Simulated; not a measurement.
# HfO2 (Fm-3m): stress along the axis against strain, fitted and tested on a withheld row

System: HfO2 (Fm-3m), 2 O and 1 Hf in the cell. From the study “HfO2 (Fm-3m) under uniaxial strain along [001]”.

Method: DFT LDA, scalar-relativistic, plane waves, PAW; PAW set soft_1. Settings shared by all rows: cutoff 420 eV. Spin-orbit coupling is left out, which can matter for the heavy elements here. The PAW files were made for PBE; the program adapts parts of them to the functional of the run, but their partial waves stay those of PBE, an approximation that was not tested in this session. Only the zone centre was solved, so an instability at another wavevector cannot show here.

Stress is positive in compression; energies are extrapolated to zero smearing, and E0 is that at rest; the edges not held and the atoms are relaxed in each cell.

Computed values, one withheld:

```
strain (%)  stress along the axis (GPa)
        -4                        24.13
        -3                        17.80
        -2                        11.69
        -1                            ?
         0                         0.00
         1                        -5.58
         2                       -11.01
         3                       -16.29
         4                       -21.43
```

**Question.** Fit the rows given and predict the stress along the axis at strain = -1 %.

**Law.** Hooke's law makes the stress proportional to the strain at first, and higher-order elasticity bends the line, so a cubic is fitted; stress is positive in compression. In symbols, σ = c0 + c1 x + c2 x² + c3 x³, x in %, with stress along the axis in GPa.

**Fit.** Least squares on 8 rows gives c0 = 0.0015352, c1 = -5.6665, c2 = 0.084169 and c3 = -0.0017712.

```
strain (%)  computed      fit  computed − fit
        -4     24.13   24.128           0.002
        -3     17.80   17.806          -0.006
        -2     11.69   11.685           0.005
         0      0.00    0.002          -0.002
         1     -5.58   -5.583           0.003
         2    -11.01  -11.009          -0.001
         3    -16.29  -16.288          -0.002
         4    -21.43  -21.431           0.001
```

The slope at zero strain gives a Young’s modulus of −100 c1 = 567 GPa along [001].

**Prediction.** At strain = -1 % the law predicts 5.754 GPa. The computed value is 5.75 GPa, within one unit of its last digit of the prediction. The row lies between fitted rows, so this is an interpolation. The miss is of the size of the rounding of the printed values.

Measured cost of this study's runs, whether or not they are used above (LDA, HfO2, 3 atoms, cutoff 420 eV), all on 8 threads of Arm Neoverse N1, shared host:

| run | k-mesh | runs | wall time |
| --- | --- | --- | --- |
| cell relaxation | 6×6×6 | 1 | 2.2 s |
| cell relaxation | 8×8×8 | 10 | 1.7 to 4.8 s each |
| DFPT phonons | 8×8×8 | 9 | 11 to 49 s each |

[Logs are printed without paths, hosts, clocks, repeated set-up lines and the standing remarks that a program may print on its own settings, such as how far it seeks lower states.]

[Hosts, paths, dates, database ids (printed as entryN), source tags and the programs' standing remarks are cut or masked in the printed files.]
